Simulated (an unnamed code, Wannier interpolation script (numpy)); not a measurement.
# ZrIr: Hall response at cheaper and tighter settings

Aim: repeat the whole chain for ZrIr with tighter settings, and see what each step buys.

Method: LDA, plane waves, spinors with spin–orbit coupling; Wannier interpolation on the unnamed code's states.

## 1. The starting structure

It takes space group Pm-3m (No. 221, cubic). Conventional cell: a = 3.318 Å, b = 3.318 Å, c = 3.318 Å, α = 90.00°, β = 90.00°, γ = 90.00°. Zr has 8 Ir at 2.87 Å nearest. Nearest to Ir lie 8 Zr at 2.87 Å. Farther neighbours are not listed.

The cell is taken from the Crystallography Open Database. 

## 2. The state with spin–orbit coupling, the unnamed code

Without spin–orbit coupling the spin Hall conductivity of a non-magnetic crystal vanishes, so the run uses two-component states. It also sets the energy scale for the windows of the Wannier step. A path through the zone is solved too, as a test for the model.

The input, input.yaml:

```yaml
crystal:
  lattice:
    - [3.318, 0.0, 0.0]
    - [0.0, 3.318, 0.0]
    - [0.0, 0.0, 3.318]
  atoms:
    - { symbol: Zr, position: [0.5, 0.5, 0.5] }
    - { symbol: Ir, position: [0.0, 0.0, 0.0] }
kpoints:
  mp_grid: { grid: [5, 5, 5] }
  band_path:
    path:
      - [0.0, 0.0, 0.0]
      - [0.0, 0.5, 0.0]
      - [0.5, 0.5, 0.0]
      - [0.0, 0.0, 0.0]
      - [0.5, 0.5, 0.5]
      - [0.0, 0.5, 0.0]
    npoints: 15
scf:
  occupations: { method: fermi_dirac, width: 0.05 }
  n_extra_bands: 25
  max_iter: 120
hamiltonian:
  xc: lda
magnetization:
  noncollinear: true
  spin_orbit: true
output:
  write_bands: true
  eigenvalues: true
checkpoint:
  write: ck
```

The run is started by

```sh
$ dft run input.yaml --threads 4 --pin off --max-ram 9216MiB --backend cpu --events-out ev --progress --plain --runs-dir out
```

Numbers of over 12 decimals in the logs are rounded to 6 here.

The program printed:

```text
scf.n_extra_bands = 25 over 29 filled bands (N_el = 29.0): the run solves 54 bands
Engine: dft, x86_64-unknown-linux-gnu
Pseudopotentials: kind: paw_fr
Pseudopotential: Zr, paw_fr, valence charge 12, recommended cutoff 420 eV (normal), Zr.paw#standard-fr
Pseudopotential: Ir, paw_fr, valence charge 17, recommended cutoff 420 eV (normal), Ir.paw#standard-fr
Functional definition: SPW92
[...]
k-point 0: bands = [... 25 lower, 16.1538, 16.7778, 16.7778, 20.1078, 20.1078, 20.1078, 20.1078, 22.9465, ... 21 higher]
  k-point 1: bands = [... 25 lower, 16.2392, 16.8346, 16.8346, 19.3045, 19.3045, 20.2458, 20.2458, 21.0054, ... 21 higher]
  k-point 2: bands = [... 25 lower, 16.3695, 17.1167, 17.1167, 17.8252, 17.8252, 19.0299, 19.0299, 19.4805, ... 21 higher]
  k-point 9: bands = [... 25 lower, 16.1770, 16.2938, 16.2938, 18.5229, 18.5229, 18.7352, 18.7352, 22.5929, ... 21 higher]
[key lines of the parts left out:]
SCF converged after 10 iterations
Magnetization: |M| = 0.0000 μB,  M = (+0.0000, +0.0000, +0.0000) μB
Free energy (F): -15773.708973 eV
Fermi energy:    18.910005 eV
```

Run time: 5 s. Hardware: 4 threads of Intel Xeon Platinum 8488C (Sapphire Rapids), shared host; peak memory 0.57 GiB; 15 s of CPU time.

This step gave:

```
Fermi energy : 18.91 eV
```

The run, held to time reversal, converged; its Fermi energy lies at 18.91 eV on this program's zero.

## 3. The Wannier set

Hall sums need up to millions of k-points, far too many to solve directly. Wannier functions carry the Hamiltonian from a coarse mesh to any point. States in the frozen window are kept exactly on the mesh, and the wide outer window gives the s and p orbitals states to project on.

Trial orbitals: Zr 5s, Zr 5p, Zr 4d, Ir 6s, Ir 6p and Ir 5d (36 spinor functions). The windows are counted from the Fermi energy of the run before: outer to 35.9 eV above it, frozen to 2.0 eV.

input.yaml, the sections that differ from step 2:

```yaml
kpoints:
  mp_grid: { grid: [5, 5, 5] }
checkpoint:
  read: ck
output:
  wannier:
    kmesh: [4, 4, 4]
    projections:
      - { species: Zr, l: s, shell: 5 }
      - { species: Zr, l: p, shell: 5 }
      - { species: Zr, l: d, shell: 4 }
      - { species: Ir, l: s, shell: 6 }
      - { species: Ir, l: p, shell: 6 }
      - { species: Ir, l: d, shell: 5 }
    seedname: w
    disentanglement:
      window: [10.46, 54.78]
      frozen_window: [10.46, 20.91]
      conv_tol: 1.0e-07
      mix: 0.5
    minimise: true
    conv_tol: 1.0e-05
    max_iter: 1500
    write_tb: true
# crystal, scf, hamiltonian, magnetization: as in step 2
```

The program printed:

```text
Zr: the file doesn't list 5p, so it is added from the neutral free atom; the dataset's partial waves leave at most 3.6e-4 of an orbital's norm unspanned inside its sphere
Ir: the file doesn't list 6p, so it is added from the neutral free atom; the dataset's partial waves leave at most 2.8e-2 of an orbital's norm unspanned inside its sphere
[...]
Crystal: 2 atoms, lattice volume = 36.528 Å³
[...]
WARN: <dir> 3242 periodic images of 2726 elements of H(R) lie 4.88e-4 to 1.95e-3 Å beyond their element's nearest image, near the 9.77e-4 Å window within which an element is shared among its images; whether they share it moves the interpolated H(k) by 3.5e-2 eV (Frobenius norm, root mean square over the Brillouin zone); at the model's own mesh points H(k) does not change
[key lines of the parts left out:]
SCF converged after 3 iterations
Magnetization: |M| = 0.0000 μB,  M = (+0.0000, +0.0000, +0.0000) μB
Free energy (F): -15773.708973 eV
Fermi energy:    18.910002 eV
```

Run time: 13 s. Hardware: 4 threads; peak memory 0.78 GiB.

Read from the output:

```
gauge-invariant spread                         : 34.10 Å²
total spread                                   : 40.54 Å²
line searches of the spread                    : 34
subspace iterations                            : 180
mean miss of frozen states between mesh points : 0.007047 eV
```

The run warns that some states missed the solver's threshold; the test on the path below shows whether that reached the model.

## 4. Berry-phase sums

Now the model is summed over the zone. Several meshes show the convergence; the finer ones use the symmetry of the state to skip equivalent points.

A script picks the subspace from the projections, lowers the spread by a short descent, and takes spin and orbital operators from the orthonormalised projections. Pairs of states closer than 0.02 eV are damped in the spin and orbital sums (the key broadening serves the optics alone). Meshes are rounded to multiples of the Wannier mesh, and the results are averaged over the point group, which imposes its zeros and equalities. The tops of the windows are set anew from the energies on the Wannier mesh. 

The input, berry.in:

```
seed = w
model = projections
fermi_energy = 18.91001
temperature = 300
threads = 4
electrons = 13
meshes = 24 24 24  52 52 52  76 76 76
reduce_mesh = true
outer_window = 10.46 54.57
frozen_window = 10.46 20.91
subspace_iterations = 15
spread_steps = 150
start = atomic
broadening = 0.05
bands_file = bands.tsv
path = 0 0 0  0 0.5 0  0.5 0.5 0  0 0 0  0.5 0.5 0.5  0 0.5 0
check_window = 1.5
```

The run is started by

```sh
$ python berry.py berry.in
```

The program printed:

```text
Wannier interpolation of Berry-phase quantities

 bands 90, functions 36, k-points 64 (4 4 4), neighbours 6
 states in the outer window: 62 to 72; frozen: 16 to 20
 subspace: Omega_I = 34.3308 A^2 after 15 iterations; least singular value of the projections 5.89e-02; spread descent 42 steps; share on the trial orbitals 0.9857
 total spread 55.3074 A^2
   n      centre (A)                     spread (A^2)
   1    1.6590    1.6590    1.6590     1.8477
   2    1.6590    1.6590    1.6590     1.8477
   3    1.6590    1.6590    1.6590     2.3799
   4    1.6590    1.6590    1.6590     2.3799
   5    1.6590    1.6590    1.6590     2.3802
   6    1.6590    1.6590    1.6590     2.3802
[...]
sums are averaged over 96 operations of the point group (48 with time reversal)
 Fermi level of the model for 13 electrons at 300 K: 18.7407 eV (-169 meV from the typed one)

 bands on the path within 1.5 eV of the Fermi level: miss against the run's own, r.m.s. 16.6 meV, largest 73 meV (832 levels)
 model ready after 9 s

 anomalous Hall conductivity at the Fermi level (S/cm)
   mesh            T = 0: yz          zx          xy    |  T: yz          zx          xy       seconds   points summed
   24   24   24          0.0         0.0         0.0  |         0.0         0.0         0.0       9.8     13824
   52   52   52          0.0         0.0         0.0  |         0.0         0.0         0.0       4.0      5376
   76   76   76          0.0         0.0         0.0  |         0.0         0.0         0.0      10.0     14080
 mesh 24 24 24: spin Hall z:xy x:yz y:zx     551.5     551.5     551.5; orbital    2124.3    2124.3    2124.3; Nernst   0.000   0.000   0.000
 mesh 52 52 52: spin Hall z:xy x:yz y:zx     556.9     556.9     556.9; orbital    2124.3    2124.3    2124.3; Nernst   0.000   0.000   0.000
 mesh 76 76 76: spin Hall z:xy x:yz y:zx     558.3     558.3     558.3; orbital    2125.1    2125.1    2125.1; Nernst   0.000   0.000   0.000
 largest part removed by the averaging on the shifted mesh 24 24 24 (noise of model and mesh): ahc 0, shc 6, ohc 43

 at the Fermi level, T = 300 K: states below 13.001, density of states 1.856 /eV a cell
[...]
plasma energies xx yy zz (eV):    6.685    6.685    6.685
[...]
spin Hall conductivity ((hbar/e) S/cm); rows current, columns field
   x         0.0        0.0        0.0
             0.0        0.0      558.3
             0.0     -558.3        0.0
   y         0.0        0.0     -558.3
             0.0        0.0        0.0
           558.3        0.0        0.0
   z         0.0      558.3        0.0
          -558.3        0.0        0.0
             0.0        0.0        0.0
 orbital (atom-centred) Hall conductivity ((hbar/e) S/cm); rows current, columns field
   x         0.0        0.0        0.0
             0.0        0.0     2125.1
             0.0    -2125.1        0.0
   y         0.0        0.0    -2125.1
             0.0        0.0        0.0
          2125.1        0.0        0.0
   z         0.0     2125.1        0.0
         -2125.1        0.0        0.0
             0.0        0.0        0.0
[...]
done after 32 s
```

Elapsed: 33 s, on 4 threads; peak memory 0.34 GiB.

Counting electrons on the dense mesh moves the Fermi energy by -169 meV from the typed one; the mesh and smearing of the self-consistent run and the miss of the model all enter. All sums of the script use the moved value.

The model follows the run's bands within 1.5 eV of the Fermi energy to 17 meV r.m.s. and 73 meV at worst, inside the 50 and 400 meV that were set as limits.

On the meshes from coarse to fine the spin Hall component z:xy at 300 K reads 552, 557 and 558 (hbar/e) S/cm. The last step changes it by under 1 %, so at the Fermi energy the sum has settled for this model.

T = 300 K, mesh [76, 76, 76]. Table of spin Hall conductivity, z:xy = x:yz = y:zx by shift of the Fermi energy, zero at the neutral filling:

shift of the Fermi energy (eV), spin Hall conductivity, z:xy = x:yz = y:zx ((hbar/e) S/cm) and a bar from the least value:
```
    -1.50        338 #
    -1.40        327 
    -1.30        325 
    -1.20        330 
    -1.10        346 #
    -1.00        379 ##
    -0.90        442 ####
    -0.80        560 ########
    -0.65        959 ######################
    -0.55       1209 ##############################
    -0.45       1093 ##########################
    -0.35        896 ###################
    -0.25        770 ###############
    -0.15        663 ############
    -0.05        584 #########
     0.00        558 ########
     0.05        537 #######
     0.15        510 ######
     0.25        492 ######
     0.35        473 #####
     0.45        451 ####
     0.55        428 ####
     0.65        391 ##
     0.80        322 
     0.90        390 ##
     1.00        470 #####
     1.10        583 #########
     1.20        734 ##############
     1.30        897 ###################
     1.40        789 ################
     1.50        518 #######
```

## 5. Self-consistent run, the unnamed code

The chain is run anew with the self-consistent mesh and the top of the frozen window raised together, so their effects aren't told apart.

input.yaml, the sections that differ from step 3:

```yaml
kpoints:
  mp_grid: { grid: [6, 6, 6] }
  band_path:
    path:
      - [0.0, 0.0, 0.0]
      - [0.0, 0.5, 0.0]
      - [0.5, 0.5, 0.0]
      - [0.0, 0.0, 0.0]
      - [0.5, 0.5, 0.5]
      - [0.0, 0.5, 0.0]
    npoints: 15
output:
  write_bands: true
  eigenvalues: true
checkpoint:
  write: ck
# crystal, scf, hamiltonian, magnetization: as in step 3
```

The run is started by

```sh
$ dft run input.yaml --threads 4 --pin off --max-ram 9216MiB --backend cpu --events-out ev --progress --plain --runs-dir out
```

The program printed:

```text
[...]
Crystal: 2 atoms, lattice volume = 36.528 Å³
Basis set: ecut = 420 eV, 739 PW (Γ)
Bands: 54, of which v1, the nominal top of the filled ones, is band 29 counted from 1 (28 counted from 0)
Symmetry: 48 space group operations + 48 with time reversal
[...]
k-points: 20 of 216
Projection manifold: j_resolved (fully-relativistic pseudo-atomic orbitals)
[...]
k-point 0: bands = [... 25 lower, 16.1970, 16.8178, 16.8178, 20.0839, 20.0839, 20.0839, 20.0839, 22.8778, ... 21 higher]
  k-point 1: bands = [... 25 lower, 16.2635, 16.8531, 16.8531, 19.5022, 19.5022, 20.2297, 20.2297, 21.3085, ... 21 higher]
  k-point 2: bands = [... 25 lower, 16.3708, 17.0659, 17.0659, 18.2473, 18.2473, 19.5023, 19.5023, 19.9410, ... 21 higher]
  k-point 19: bands = [... 25 lower, 16.5574, 16.5574, 16.5574, 18.2470, 18.2470, 18.2470, 18.2470, 21.4423, ... 21 higher]
[key lines of the parts left out:]
SCF converged after 8 iterations
Magnetization: |M| = 0.0000 μB,  M = (+0.0000, +0.0000, +0.0000) μB
Free energy (F): -15773.767675 eV
Fermi energy:    18.605967 eV
```

Run time: 4.2 s. Hardware: 4 threads; peak memory 0.57 GiB.

Read from the output:

```yaml
fermi_energy: 18.61 eV
```

The run, held to time reversal, converged; its Fermi energy lies at 18.61 eV on this program's zero.

Against the run before, the free energy moves by -29 meV an atom.

## 6. The Wannier set

The Wannier step is made anew for this run.

Trial orbitals: Zr 5s, Zr 5p, Zr 4d, Ir 6s, Ir 6p and Ir 5d (36 spinor functions). The windows are counted from the Fermi energy of the run before: outer to 35.9 eV above it, frozen to 3.0 eV.

input.yaml, the sections that differ from step 5:

```yaml
kpoints:
  mp_grid: { grid: [6, 6, 6] }
checkpoint:
  read: ck
output:
  wannier:
    kmesh: [4, 4, 4]
    projections:
      - { species: Zr, l: s, shell: 5 }
      - { species: Zr, l: p, shell: 5 }
      - { species: Zr, l: d, shell: 4 }
      - { species: Ir, l: s, shell: 6 }
      - { species: Ir, l: p, shell: 6 }
      - { species: Ir, l: d, shell: 5 }
    seedname: w
    disentanglement:
      window: [10.47, 54.48]
      frozen_window: [10.47, 21.61]
      conv_tol: 1.0e-07
      mix: 0.5
    minimise: true
    conv_tol: 1.0e-05
    max_iter: 1500
    write_tb: true
# crystal, scf, hamiltonian, magnetization: as in step 5
```

The program printed:

```text
[...]
Crystal: 2 atoms, lattice volume = 36.528 Å³
Basis set: ecut = 420 eV, 739 PW (Γ)
Bands: 54, of which v1, the nominal top of the filled ones, is band 29 counted from 1 (28 counted from 0)
Symmetry: 48 space group operations + 48 with time reversal
[...]
k-points: 20 of 216
Projection manifold: j_resolved (fully-relativistic pseudo-atomic orbitals)
[...]
k-point 1: bands = [... 25 lower, 16.2635, 16.8531, 16.8531, 19.5022, 19.5022, 20.2297, 20.2297, 21.3085, ... 21 higher]
  k-point 2: bands = [... 25 lower, 16.3708, 17.0659, 17.0659, 18.2473, 18.2473, 19.5023, 19.5023, 19.9410, ... 21 higher]
  k-point 19: bands = [... 25 lower, 16.5574, 16.5574, 16.5574, 18.2469, 18.2469, 18.2469, 18.2469, 21.4423, ... 21 higher]
[...]
[key lines of the parts left out:]
SCF converged after 3 iterations
Magnetization: |M| = 0.0000 μB,  M = (+0.0000, +0.0000, +0.0000) μB
Free energy (F): -15773.767675 eV
Fermi energy:    18.605954 eV
```

The job ended after 13 s (4 threads; peak memory 0.78 GiB).

This step gave:

| Quantity | Value |
| --- | --- |
| gauge-invariant spread | 34.36 Å² |
| total spread | 41.02 Å² |
| line searches of the spread | 31 |
| subspace iterations | 145 |
| mean miss of frozen states between mesh points | 0.005654 eV |

The run warns that some states missed the solver's threshold; the test on the path below shows whether that reached the model.

## 7. Berry-phase sums

The script again builds its own model from the overlaps and sums it.

The input, berry.in:

```
seed = w
model = projections
fermi_energy = 18.60597
temperature = 300
threads = 4
electrons = 13
meshes = 24 24 24  52 52 52  76 76 76
reduce_mesh = true
outer_window = 10.47 53.32
frozen_window = 10.47 21.61
subspace_iterations = 15
spread_steps = 150
start = atomic
l_leaves_out = 2 5  # p shells of the metals
broadening = 0.2
bands_file = bands.tsv
path = 0 0 0  0 0.5 0  0.5 0.5 0  0 0 0  0.5 0.5 0.5  0 0.5 0
check_window = 1.5
```

The run is started by

```sh
$ python berry.py berry.in
```

The program printed:

```text
Wannier interpolation of Berry-phase quantities

 bands 88, functions 36, k-points 64 (4 4 4), neighbours 6
 states in the outer window: 62 to 70; frozen: 16 to 22
 subspace: Omega_I = 34.8638 A^2 after 15 iterations; least singular value of the projections 5.87e-02; spread descent 42 steps; share on the trial orbitals 0.9859
 total spread 56.1048 A^2
   n      centre (A)                     spread (A^2)
   1    1.6590    1.6590    1.6590     1.8233
   2    1.6590    1.6590    1.6590     1.8233
   3    1.6590    1.6590    1.6590     2.4113
   4    1.6590    1.6590    1.6590     2.4113
   5    1.6590    1.6590    1.6590     2.4119
   6    1.6590    1.6590    1.6590     2.4119
[...]
sums are averaged over 96 operations of the point group (48 with time reversal)
 Fermi level of the model for 13 electrons at 300 K: 18.7563 eV (+150 meV from the typed one)

 bands on the path within 1.5 eV of the Fermi level: miss against the run's own, r.m.s. 19.0 meV, largest 79 meV (852 levels)
 model ready after 8 s

 anomalous Hall conductivity at the Fermi level (S/cm)
   mesh            T = 0: yz          zx          xy    |  T: yz          zx          xy       seconds   points summed
   24   24   24          0.0         0.0         0.0  |         0.0         0.0         0.0       9.8     13824
   52   52   52          0.0         0.0         0.0  |         0.0         0.0         0.0       3.9      5376
   76   76   76          0.0         0.0         0.0  |         0.0         0.0         0.0      10.4     14080
 mesh 24 24 24: spin Hall z:xy x:yz y:zx     599.6     599.6     599.6; orbital    1971.7    1971.7    1971.7; Nernst   0.000   0.000   0.000
 mesh 52 52 52: spin Hall z:xy x:yz y:zx     601.2     601.2     601.2; orbital    1973.3    1973.3    1973.3; Nernst   0.000   0.000   0.000
 mesh 76 76 76: spin Hall z:xy x:yz y:zx     601.4     601.4     601.4; orbital    1974.2    1974.2    1974.2; Nernst   0.000   0.000   0.000
 largest part removed by the averaging on the shifted mesh 24 24 24 (noise of model and mesh): ahc 0, shc 6, ohc 10

 at the Fermi level, T = 300 K: states below 13.000, density of states 1.998 /eV a cell
[...]
plasma energies xx yy zz (eV):    6.623    6.623    6.623
[...]
spin Hall conductivity ((hbar/e) S/cm); rows current, columns field
   x         0.0        0.0        0.0
             0.0        0.0      601.4
             0.0     -601.4        0.0
   y         0.0        0.0     -601.4
             0.0        0.0        0.0
           601.4        0.0        0.0
   z         0.0      601.4        0.0
          -601.4        0.0        0.0
             0.0        0.0        0.0
 orbital (atom-centred) Hall conductivity ((hbar/e) S/cm); rows current, columns field
   x         0.0        0.0        0.0
             0.0        0.0     1974.2
             0.0    -1974.2        0.0
   y         0.0        0.0    -1974.2
             0.0        0.0        0.0
          1974.2        0.0        0.0
   z         0.0     1974.2        0.0
         -1974.2        0.0        0.0
             0.0        0.0        0.0
[...]
done after 33 s
```

Run time: 33 s. Hardware: 4 threads; peak memory 0.33 GiB.

Counting electrons on the dense mesh moves the Fermi energy by +150 meV from the typed one; the mesh and smearing of the self-consistent run and the miss of the model all enter. All sums of the script use the moved value.

The model follows the run's bands within 1.5 eV of the Fermi energy to 19 meV r.m.s. and 79 meV at worst, inside the 50 and 400 meV that were set as limits.

On the meshes from coarse to fine the spin Hall component z:xy at 300 K reads 600, 601 and 601 (hbar/e) S/cm. The last step changes it by under 1 %, so at the Fermi energy the sum has settled for this model.

(Part 1 of 2 ends here.)

[Logs and program files are shortened in this print: banners, set-up blocks, solver, clock and traceback lines can be left out without a mark of their own.]

[Logs are printed without paths, hosts, clocks, repeated set-up lines and the standing remarks that a program may print on its own settings, such as how far it seeks lower states.]

[Hosts, paths, dates, database ids (printed as entryN), source tags and the programs' standing remarks are cut or masked in the printed files.]

[Where a cell is said to come from a database of computed structures, the database is the Materials Project.]

[Lattice constants of own cells that a recipe calls measured were typed without a cited source.]
